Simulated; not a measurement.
# Rb2CrCl4: parallel and opposed starts, part 2 of 2

A self-consistent run ends on one state, which hangs on the start. Several orders of Rb2CrCl4 are therefore started and their energies compared.

Plane-wave spin-polarised DFT; first run at PBEsol with U = 3.5 eV on Cr d; each input names its own settings.

So far, largest site moment (μB): step 2 (order 1, typed as ferro +) 3.49; step 3 (run 2 (antiferro q=(1/2,1/2,0) +−)) 3.44.

## Step 4: Order 3, typed as antiferro q=(0,1/2,0) +−

Level of this step: PBEsol with U = 3.5 eV on Cr d; plane-wave spin-polarised DFT, collinear, default PAW files, self-consistent single point.

The density is converged from the given moments; the state reached depends on that start.

The shells start from the occupation matrices of the lowest run so far, in the hope that the orders share one orbital state.

The cell is doubled to 14 atoms to hold this order.

This run holds the same structure in another cell (a 10.065 → 5.032 Å, b 7.117 → 10.065 Å, α 113.2 → 106.2°, γ 45.0 → 90.0°).

Contents of input.yaml:

```yaml
crystal:
  lattice:
    - [3.558705944, -3.5582509, 0.0]
    - [7.117411888, 7.1165018, 0.0]
    - [-3.4234765425, 0.0, 7.971010517]
  atoms:
    - { symbol: Rb, position: [0.3651132, 0.1825566, 0.71980565] }
    - { symbol: Rb, position: [0.3651132, 0.6825566, 0.71980565] }
    - { symbol: Rb, position: [0.6348868, 0.3174434, 0.28019435] }
    - { symbol: Rb, position: [0.6348868, 0.8174434, 0.28019435] }
    - { symbol: Cr, position: [0.0, 0.0, 0.0], spin: 3.0 }
    - { symbol: Cr, position: [0.0, 0.5, 0.0], spin: -3.0 }
    - { symbol: Cl, position: [0.5, 0.0, 0.0] }
    - { symbol: Cl, position: [0.5, 0.5, 0.0] }
    - { symbol: Cl, position: [0.14623698, 0.07311849, 0.30661612] }
    - { symbol: Cl, position: [0.14623698, 0.57311849, 0.30661612] }
    - { symbol: Cl, position: [0.0, 0.25, 0.0] }
    - { symbol: Cl, position: [0.0, 0.75, 0.0] }
    - { symbol: Cl, position: [0.85376302, 0.42688151, 0.69338388] }
    - { symbol: Cl, position: [0.85376302, 0.92688151, 0.69338388] }
magnetization:
  spin_polarized: true
kpoints:
  mp_grid: { grid: [6, 3, 4] }
hamiltonian:
  xc: pbesol
  hubbard:
    occupation_matrices:
      a2_more:
        matrix:
          - [0.3191, -0.0022, 0.0, 0.0001, 0.0]
          - [-0.0022, 0.9922, 0.0, 0.0, 0.0]
          - [0.0, 0.0, 0.9922, 0.0, 0.0]
          - [0.0001, 0.0, 0.0, 0.9935, 0.0]
          - [0.0, 0.0, 0.0, 0.0, 0.9494]
      a2_less:
        matrix:
          - [0.1371, 0.0003, 0.0, 0.0, 0.0]
          - [0.0003, 0.0417, 0.0, 0.0001, 0.0]
          - [0.0, 0.0, 0.0417, 0.0, 0.0]
          - [0.0, 0.0001, 0.0, 0.0349, 0.0]
          - [0.0, 0.0, 0.0, 0.0, 0.0957]
    sites:
      - { site: 4, l: d, u_eff: 3.5, starting_ns: [{ spin: up, occupation_matrix: a2_more }, { spin: down, occupation_matrix: a2_less }] }
      - { site: 5, l: d, u_eff: 3.5, starting_ns: [{ spin: up, occupation_matrix: a2_less }, { spin: down, occupation_matrix: a2_more }] }
    projectors: ortho-atomic
scf:
  occupations: { method: fermi_dirac, width: 0.02 }
  lower_state_search: "off"
checkpoint:
  write: ground.run
  compress: false
  write_wavefunctions: false
  write_every: 100000
```

Run with:

```
$ dft run input.yaml --threads 4 --pin off --max-ram 8192MiB --backend cpu --events-out ev --progress --plain --runs-dir out
```

Numbers of over 12 decimals in the logs are rounded to 6 here.

Output:

```text
[...]
Crystal: 14 atoms, lattice volume = 403.740 Å³
Basis set: ecut = 420 eV, 7911 PW (Γ)
Bands: 77, of which v1, the nominal top of the filled ones, is band 60 counted from 1 (59 counted from 0)
Symmetry: 2 space group operations
[...]
k-points: 38 of 72
[...]
Starting moments: Σ|m| = 6 μB on 2 of 14 sites
[...]
Free energy (F): -28071.548812 eV
[...]
Internal energy: -28071.548812 eV  (E = F + TS)
E sigma→0 (E₀):  -28071.548812 eV
Fermi energy:    4.873978 eV
[...]
--- Specified on-site occupations, and those of the state reported ---
  electrons in the specified blocks: 9.1950 specified, 9.1789 found
[...]
Occupation matrices written to <dir>
[key lines of the parts left out:]
SCF converged after 14 iterations
Magnetization: 0.0000 μB (60.0000 up, 60.0000 down)
```

Elapsed: 26 s, on 4 threads of Arm Neoverse V2, shared host; peak memory 2.3 GiB.

Site moment by atom:

```
atom  site moment (μB)
 Rb1              0.00
 Rb2              0.00
 Rb3              0.00
 Rb4              0.00
 Cr5              3.46
 Cr6             -3.46
 Cl7              0.01
 Cl8             -0.01
 Cl9             -0.02
Cl10              0.02
Cl11              0.00
Cl12              0.00
Cl13              0.02
Cl14             -0.02
```

The run ends antiferromagnetic, with moments up to 3.46 μB, 2.28 meV an atom above the first run in free energy.

## Step 5: Energies of the orders

Lowest of the starts tried; no proof of the ground state. Ranking, by row:

```
               typed order        final state  order kept  energy over the lowest (meV an atom)  energy (meV a magnetic atom)  largest moment (μB)  net moment (μB a cell)  atoms
                   ferro +      ferromagnetic         yes                                     0                             0                 3.49                       4      7
  antiferro q=(0,1/2,0) +-  antiferromagnetic         yes                                 2.284                         15.99                3.459                       0     14
antiferro q=(1/2,1/2,0) +-  antiferromagnetic         yes                                  4.83                         33.81                3.437                       0     14
```

## Step 6: Check by the couplings

Couplings from a run on the lowest state (constrained moments), the nearest shells, then any above a tenth of the largest J:

```
 pair  distance (Å)  mean J (meV)  range within the shell (meV)
Cr–Cr          5.03          9.87                             0
Cr–Cr          7.12         0.489                             0
Cr–Cr          8.68        0.0141                             0
Cr–Cr          8.73        0.0123                             0
Cr–Cr          8.79        0.0110                             0
Cr–Cr         10.06        -0.191                             0
Cr–Cr         11.18      -0.00101                             0
Cr–Cr         11.22       -8.5e-4                             0
```

With E = −Σ J e·e over ordered pairs, summed pair by pair out to 11.31 Å, the orders cost (meV a magnetic atom):

```
               typed order  self-consistent  from the couplings
                   ferro +              0.0                 0.0
  antiferro q=(0,1/2,0) +-             16.0                43.8
antiferro q=(1/2,1/2,0) +-             33.8                79.6
```

## Step 7: Results

```yaml
lowest_state_found: ferromagnetic (typed ferro +)
largest_site_moment_in_that_state: 3.49 μB
net_moment_a_cell_in_that_state: 4 μB
next_state: antiferromagnetic, 16.0 meV a magnetic atom higher
```

In words: Of the runs that finished, the ferromagnetic state from the start «ferro +» lies lowest, with moments up to 3.49 μB, 16 meV a magnetic atom below the next, an antiferromagnetic state. The moments on Cr change by no more than 2 % between the orders, so they keep their size. The couplings rank the orders as the self-consistent runs do, but miss their sizes by more than the largest.

To bear in mind: Only 3 distinct collinear end states were compared; further patterns, canted and longer-period orders are not in the ranking. The cell is a computed entry of a database, at its computed volume; whether it is the phase that this substance takes at low temperature was not checked, so the results belong to this structure alone.

[Logs and program files are shortened in this print: banners, set-up blocks, solver, clock and traceback lines can be left out without a mark of their own.]

[Logs are printed without paths, hosts, clocks, repeated set-up lines and the standing remarks that a program may print on its own settings, such as how far it seeks lower states.]

[Hosts, paths, dates, database ids (printed as entryN), source tags and the programs' standing remarks are cut or masked in the printed files.]

[Where a cell is said to come from a database of computed structures, the database is the Materials Project.]
